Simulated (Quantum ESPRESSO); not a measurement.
# AlAs (F-43m): a volume series of phonon spectra, part 2 of 8

Aim: how the vibrations of AlAs shift with volume, and the expansion that follows.

Experimental results on record:
- heat capacity C_P per formula unit 45.8 J/mol/K and bulk modulus 77 GPa near room temperature (given in “High-Throughput Prediction of Finite-Temperature Properties using the Quasi-Harmonic Approximation”, 2016, arXiv:1603.06924)

Quantum ESPRESSO 7.5; DFT LDA, scalar-relativistic, plane waves, GBRV ultrasoft pseudopotentials.

So far. Step 2 (A first coarse run): The start is under -0.95 GPa at this level and looks like an insulator or semiconductor on this mesh.

### 3. Finding the static equilibrium

The vibrations must be taken about the equilibrium of this functional, not about the starting cell, so the structure is relaxed.

relax.in reads:

```
&control
   calculation = 'vc-relax'
   prefix = 'x'
   outdir = './tmp'
   pseudo_dir = './pseudo'
   tprnfor = .true.
   tstress = .true.
   forc_conv_thr = 2.0d-05
   etot_conv_thr = 1.0d-07
   nstep = 40
/
&system
   ibrav = 0
   nat = 2
   ntyp = 2
   ecutwfc = 40.0
   ecutrho = 240.0
   occupations = 'fixed'
   nbnd = 6
/
&electrons
   conv_thr = 1.0d-11
   mixing_beta = 0.7
   electron_maxstep = 100
/
&ions
/
&cell
   press_conv_thr = 0.1
/
ATOMIC_SPECIES
 Al     26.9815  Al.upf
 As     74.9216  As.upf
CELL_PARAMETERS angstrom
     0.000000000    2.830400000    2.830400000
     2.830400000    0.000000000    2.830400000
     2.830400000    2.830400000    0.000000000
ATOMIC_POSITIONS crystal
 Al     0.000000000   0.000000000   0.000000000
 As     0.250000000   0.250000000   0.250000000
K_POINTS automatic
 8 8 8 0 0 0
```

On the command line:

```
OMP_NUM_THREADS=1 mpirun -n 4 pw.x -nk 4 -in relax.in > relax.out
```

Log:

```text
[banner, memory and clock lines left out]
Program PWSCF v.7.5

     Message from routine setup:
     using ibrav=0 with symmetry is DISCOURAGED, use correct ibrav instead

     G-vector sticks info

     bravais-lattice index     =            0
     lattice parameter (alat)  =       7.5642  a.u.
     unit-cell volume          =     306.0343 (a.u.)^3
     number of atoms/cell      =            2
     number of atomic types    =            2
     number of electrons       =         8.00
     number of Kohn-Sham states=            6
     kinetic-energy cutoff     =      40.0000  Ry
     charge density cutoff     =     240.0000  Ry
     scf convergence threshold =      1.0E-11
     mixing beta               =       0.7000
     number of iterations used =            8  plain     mixing
     energy convergence thresh.=      1.0E-07
     force convergence thresh. =      2.0E-05
     press convergence thresh. =      1.0E-01
     Exchange-correlation= SLA  PZ   NOGX NOGC
                           (   1   1   0   0   0   0   0)
     nstep                     =           40

     celldm(1)=   7.564177  celldm(2)=   0.000000  celldm(3)=   0.000000
     celldm(4)=   0.000000  celldm(5)=   0.000000  celldm(6)=   0.000000

     crystal axes: (cart. coord. in units of alat)
               a(1) = (   0.000000   0.707107   0.707107 )
               a(2) = (   0.707107   0.000000   0.707107 )
               a(3) = (   0.707107   0.707107   0.000000 )

     reciprocal axes: (cart. coord. in units 2 pi/alat)
               b(1) = ( -0.707107  0.707107  0.707107 )
               b(2) = (  0.707107 -0.707107  0.707107 )
               b(3) = (  0.707107  0.707107 -0.707107 )

     PseudoPot. # 1 for Al read from file:
     ./pseudo/Al.upf
     Pseudo is Ultrasoft + core correction, Zval =  3.0
     Using radial grid of  893 points,  3 beta functions with:
                l(1) =   0
                l(2) =   1
                l(3) =   2
     Q(r) pseudized with  8 coefficients,  rinner =    0.900   0.900   0.900
                                                       0.900   0.900

     PseudoPot. # 2 for As read from file:
     ./pseudo/As.upf
     Pseudo is Ultrasoft + core correction, Zval =  5.0
     Using radial grid of  875 points,  6 beta functions with:
                l(1) =   0
                l(2) =   0
                l(3) =   1
                l(4) =   1
                l(5) =   2
                l(6) =   2
     Q(r) pseudized with  8 coefficients,  rinner =    1.300   1.300   1.300
                                                       1.300   1.300

     atomic species   valence    mass     pseudopotential
     Al                3.00    26.98150     Al( 1.00)
     As                5.00    74.92160     As( 1.00)

     24 Sym. Ops. (no inversion) found

   Cartesian axes

     site n.     atom                  positions (alat units)
         1        Al     tau(   1) = (   0.0000000   0.0000000   0.0000000  )
         2        As     tau(   2) = (   0.3535534   0.3535534   0.3535534  )

     number of k points=    29
                       cart. coord. in units 2pi/alat
        k(    1) = (   0.0000000   0.0000000   0.0000000), wk =   0.0039062
        k(    2) = (   0.0883883   0.0883883  -0.0883883), wk =   0.0312500
        k(    3) = (   0.1767767   0.1767767  -0.1767767), wk =   0.0312500
        k(    4) = (   0.2651650   0.2651650  -0.2651650), wk =   0.0312500
        k(    5) = (  -0.3535534  -0.3535534   0.3535534), wk =   0.0156250
        k(    6) = (   0.1767767   0.0000000   0.0000000), wk =   0.0234375
        k(    7) = (   0.2651650   0.0883883  -0.0883883), wk =   0.0937500
        k(    8) = (   0.3535534   0.1767767  -0.1767767), wk =   0.0937500
        k(    9) = (  -0.2651650  -0.4419417   0.4419417), wk =   0.0937500
        k(   10) = (  -0.1767767  -0.3535534   0.3535534), wk =   0.0937500
        k(   11) = (  -0.0883883  -0.2651650   0.2651650), wk =   0.0937500
        k(   12) = (   0.0000000  -0.1767767   0.1767767), wk =   0.0468750
        k(   13) = (   0.3535534   0.0000000   0.0000000), wk =   0.0234375
        k(   14) = (   0.4419417   0.0883883  -0.0883883), wk =   0.0937500
        k(   15) = (  -0.1767767  -0.5303301   0.5303301), wk =   0.0937500
        k(   16) = (  -0.0883883  -0.4419417   0.4419417), wk =   0.0937500
[...]
Dense  grid:    19195 G-vectors     FFT dimensions: (  40,  40,  40)

     Smooth grid:    10417 G-vectors     FFT dimensions: (  32,  32,  32)

     Initial potential from superposition of free atoms

     starting charge       7.9976, renormalised to       8.0000
     Starting wfcs are    8 randomized atomic wfcs

     per-process dynamical memory:    22.5 Mb

     Self-consistent Calculation

     iteration #  1     ecut=    40.00 Ry     beta= 0.70
     Davidson diagonalization with overlap
     ethr =  1.00E-02,  avg # of iterations =  2.9

     Threshold (ethr) on eigenvalues was too large:
     Diagonalizing with lowered threshold

     Davidson diagonalization with overlap
     ethr =  8.33E-04,  avg # of iterations =  1.1

     total energy              =     -46.50451901 Ry
     estimated scf accuracy    <       0.06772301 Ry

     iteration #  2     ecut=    40.00 Ry     beta= 0.70
     Davidson diagonalization with overlap
     ethr =  8.47E-04,  avg # of iterations =  2.0

     total energy              =     -46.51650868 Ry
     estimated scf accuracy    <       0.00867335 Ry

     iteration #  3     ecut=    40.00 Ry     beta= 0.70
     Davidson diagonalization with overlap
     ethr =  1.08E-04,  avg # of iterations =  2.6

     total energy              =     -46.51814273 Ry
     estimated scf accuracy    <       0.00028893 Ry

     iteration #  4     ecut=    40.00 Ry     beta= 0.70
     Davidson diagonalization with overlap
     ethr =  3.61E-06,  avg # of iterations =  4.9

     total energy              =     -46.51815788 Ry
     estimated scf accuracy    <       0.00001877 Ry

     iteration #  5     ecut=    40.00 Ry     beta= 0.70
     Davidson diagonalization with overlap
     ethr =  2.35E-07,  avg # of iterations =  3.4

     total energy              =     -46.51816598 Ry
     estimated scf accuracy    <       0.00000051 Ry

     iteration #  6     ecut=    40.00 Ry     beta= 0.70
     Davidson diagonalization with overlap
     ethr =  6.32E-09,  avg # of iterations =  5.4

     total energy              =     -46.51816722 Ry
     estimated scf accuracy    <       0.00000002 Ry

     iteration #  7     ecut=    40.00 Ry     beta= 0.70
     Davidson diagonalization with overlap
     ethr =  3.07E-10,  avg # of iterations =  4.3

[...]
b(3) = (  0.710224  0.710224 -0.710224 )

     PseudoPot. # 1 for Al read from file:
     ./pseudo/Al.upf
     Pseudo is Ultrasoft + core correction, Zval =  3.0
     Using radial grid of  893 points,  3 beta functions with:
                l(1) =   0
                l(2) =   1
                l(3) =   2
     Q(r) pseudized with  8 coefficients,  rinner =    0.900   0.900   0.900
                                                       0.900   0.900

     PseudoPot. # 2 for As read from file:
     ./pseudo/As.upf
     Pseudo is Ultrasoft + core correction, Zval =  5.0
     Using radial grid of  875 points,  6 beta functions with:
                l(1) =   0
                l(2) =   0
                l(3) =   1
                l(4) =   1
                l(5) =   2
                l(6) =   2
     Q(r) pseudized with  8 coefficients,  rinner =    1.300   1.300   1.300
                                                       1.300   1.300

     atomic species   valence    mass     pseudopotential
     Al                3.00    26.98150     Al( 1.00)
     As                5.00    74.92160     As( 1.00)

     24 Sym. Ops. (no inversion) found

   Cartesian axes

     site n.     atom                  positions (alat units)
         1        Al     tau(   1) = (  -0.0000000  -0.0000000  -0.0000000  )
         2        As     tau(   2) = (   0.3520017   0.3520017   0.3520017  )

     number of k points=    29
                       cart. coord. in units 2pi/alat
[...]
k(   22) = (   0.3551119   0.1775559  -0.0000000), wk =   0.0937500
        k(   23) = (  -0.2663339  -0.4438899   0.6214458), wk =   0.1875000
        k(   24) = (  -0.1775559  -0.3551119   0.5326678), wk =   0.0937500
        k(   25) = (  -0.1775559  -0.5326678   0.7102238), wk =   0.0937500
        k(   26) = (  -0.0887780  -0.4438899   0.6214458), wk =   0.1875000
        k(   27) = (   0.0000000  -0.3551119   0.5326678), wk =   0.0937500
        k(   28) = (  -0.7102238   0.1775559   0.0000000), wk =   0.0468750
        k(   29) = (  -0.7102238   0.3551119  -0.0000000), wk =   0.0234375

     Dense  grid:    18907 G-vectors     FFT dimensions: (  40,  40,  40)

     Smooth grid:    10369 G-vectors     FFT dimensions: (  32,  32,  32)

     Initial potential from superposition of free atoms

     starting charge       7.9976, renormalised to       8.0000
     Starting wfcs are    8 randomized atomic wfcs

     per-process dynamical memory:    37.4 Mb

     Self-consistent Calculation

[...]
total energy              =     -46.51829278 Ry
[...]
iteration #  7     ecut=    40.00 Ry     beta= 0.70
     Davidson diagonalization with overlap
     ethr =  6.40E-10,  avg # of iterations =  3.1

     total energy              =     -46.51829279 Ry
     estimated scf accuracy    <          5.1E-09 Ry

     iteration #  8     ecut=    40.00 Ry     beta= 0.70
     Davidson diagonalization with overlap
     ethr =  6.43E-11,  avg # of iterations =  3.1

     total energy              =     -46.51829280 Ry
     estimated scf accuracy    <          2.3E-09 Ry

     iteration #  9     ecut=    40.00 Ry     beta= 0.70
     Davidson diagonalization with overlap
     ethr =  2.92E-11,  avg # of iterations =  2.0

     total energy              =     -46.51829280 Ry
     estimated scf accuracy    <          5.1E-12 Ry

     iteration # 10     ecut=    40.00 Ry     beta= 0.70
     Davidson diagonalization with overlap
     ethr =  1.00E-13,  avg # of iterations =  7.6

     total energy              =     -46.51829280 Ry
     estimated scf accuracy    <          1.4E-12 Ry

     iteration # 11     ecut=    40.00 Ry     beta= 0.70
     Davidson diagonalization with overlap
     ethr =  1.00E-13,  avg # of iterations =  1.0

     total energy              =     -46.51829280 Ry
     estimated scf accuracy    <          5.4E-13 Ry

     iteration # 12     ecut=    40.00 Ry     beta= 0.70
     Davidson diagonalization with overlap
     ethr =  1.00E-13,  avg # of iterations =  1.0

     total energy              =     -46.51829280 Ry
     estimated scf accuracy    <          1.1E-13 Ry

     iteration # 13     ecut=    40.00 Ry     beta= 0.70
     Davidson diagonalization with overlap
     ethr =  1.00E-13,  avg # of iterations =  1.0

     total energy              =     -46.51829280 Ry
     estimated scf accuracy    <          1.9E-13 Ry

     iteration # 14     ecut=    40.00 Ry     beta= 0.70
     Davidson diagonalization with overlap
     ethr =  1.00E-13,  avg # of iterations =  1.0

     End of self-consistent calculation

          k = 0.0000 0.0000 0.0000 (  1243 PWs)   bands (ev):

[...]
k = 0.1776 0.1776-0.1776 (  1305 PWs)   bands (ev):

[...]
k = 0.2663 0.2663-0.2663 (  1293 PWs)   bands (ev):

[...]
k = 0.1776 0.0000-0.0000 (  1299 PWs)   bands (ev):

[...]
k = 0.2663 0.0888-0.0888 (  1308 PWs)   bands (ev):

[...]
k = 0.3551 0.1776-0.1776 (  1292 PWs)   bands (ev):

[...]
k = 0.0000-0.1776 0.1776 (  1303 PWs)   bands (ev):

[...]
k = 0.3551 0.0000-0.0000 (  1299 PWs)   bands (ev):

[...]
k = 0.4439 0.0888-0.0888 (  1291 PWs)   bands (ev):

[...]
k =-0.0888-0.4439 0.4439 (  1287 PWs)   bands (ev):

[...]
k = 0.0000-0.3551 0.3551 (  1304 PWs)   bands (ev):

[...]
k = 0.5327-0.0000 0.0000 (  1282 PWs)   bands (ev):

[...]
k =-0.0888-0.6214 0.6214 (  1291 PWs)   bands (ev):

[...]
k =-0.0000-0.5327 0.5327 (  1288 PWs)   bands (ev):

[...]
k =-0.7102-0.0000 0.0000 (  1298 PWs)   bands (ev):

[...]
k = 0.3551 0.1776-0.0000 (  1297 PWs)   bands (ev):

[...]
k =-0.2663-0.4439 0.6214 (  1290 PWs)   bands (ev):

[...]
k =-0.1776-0.3551 0.5327 (  1286 PWs)   bands (ev):

[...]
k =-0.1776-0.5327 0.7102 (  1289 PWs)   bands (ev):

    -5.6125  -0.1418   2.1295   2.6588   7.4715   8.3866

          k =-0.0888-0.4439 0.6214 (  1286 PWs)   bands (ev):

    -5.3318  -0.4357   1.4605   2.4894   7.8852   9.8091

          k = 0.0000-0.3551 0.5327 (  1286 PWs)   bands (ev):

    -5.4315  -0.3149   1.3116   2.8144   8.3508   9.9762

          k =-0.7102 0.1776 0.0000 (  1290 PWs)   bands (ev):

    -5.2389  -0.6121   1.9893   2.1428   7.1557   8.0680

          k =-0.7102 0.3551-0.0000 (  1256 PWs)   bands (ev):

    -5.2218  -0.4116   1.4886   1.8451   9.0189  10.3609

     highest occupied, lowest unoccupied level (ev):     4.7539    6.0638

!    total energy              =     -46.51829280 Ry
     estimated scf accuracy    <          4.2E-15 Ry

     The total energy is the sum of the following terms:
     one-electron contribution =       4.14207984 Ry
     hartree contribution      =       1.62362060 Ry
     xc contribution           =     -35.38855633 Ry
     ewald contribution        =     -16.89543691 Ry

     convergence has been achieved in  14 iterations

     Forces acting on atoms (cartesian axes, Ry/au):

     atom    1 type  1   force =     0.00000000   -0.00000000    0.00000000
     atom    2 type  2   force =    -0.00000000    0.00000000   -0.00000000

     Total force =     0.000000     Total SCF correction =     0.000000

     Computing stress (Cartesian axis) and pressure

          total   stress  (Ry/bohr**3)                   (kbar)     P=       -0.01
  -0.00000008   0.00000000   0.00000000           -0.01        0.00        0.00
  -0.00000000  -0.00000008   0.00000000           -0.00       -0.01        0.00
   0.00000000  -0.00000000  -0.00000008            0.00       -0.00       -0.01

     XML data file, charge density, pseudopotentials, collected wavefunctions
```

The job ended after 7.9 s (4 MPI ranks of Arm Neoverse V2, shared host; 31 s of CPU time).

Relaxation path:

```tsv
step	energy less that of the first step (eV)	largest force (eV/Å)	volume (Å³)
1	0.0000	0.0000	45.35
2	-0.0011	0.0000	45.13
3	-0.0018	0.0000	44.79
4	-0.0018	0.0000	44.75
5	-0.0018	0.0000	44.76
6	-0.0017	0.0000	44.76
```

```tsv
conventional cell, symmetrised	before	after	change
a (Å)	5.661	5.636	-0.4 %
b (Å)	5.661	5.636	-0.4 %
c (Å)	5.661	5.636	-0.4 %
volume (Å³/atom)	22.67	22.38	-1.3 %
```

Final coordinates:

```
CELL_PARAMETERS angstrom
0.00000 2.81798 2.81798
2.81798 0.00000 2.81798
2.81798 2.81798 0.00000
ATOMIC_POSITIONS crystal
Al 0.00000 0.00000 0.00000
As 0.25000 0.25000 0.25000
```

This step gave:

```yaml
volume_per_atom: 22.38 Å³
pressure: -0.001 GPa
gap_on_the_k_mesh: 1.310 eV
```

After the last step pw.x solved the final cell once more on a basis chosen for it, which moves the energy without moving the atoms.

(Continued in part 3 of 8.)

[Logs are printed without paths, hosts, clocks, repeated set-up lines and the standing remarks that a program may print on its own settings, such as how far it seeks lower states.]

[Hosts, paths, dates, database ids (printed as entryN), source tags and the programs' standing remarks are cut or masked in the printed files.]

[A step with changed settings may run another functional than the one named; its input shows which.]

[Of the runs on displaced cells, only some may be shown.]
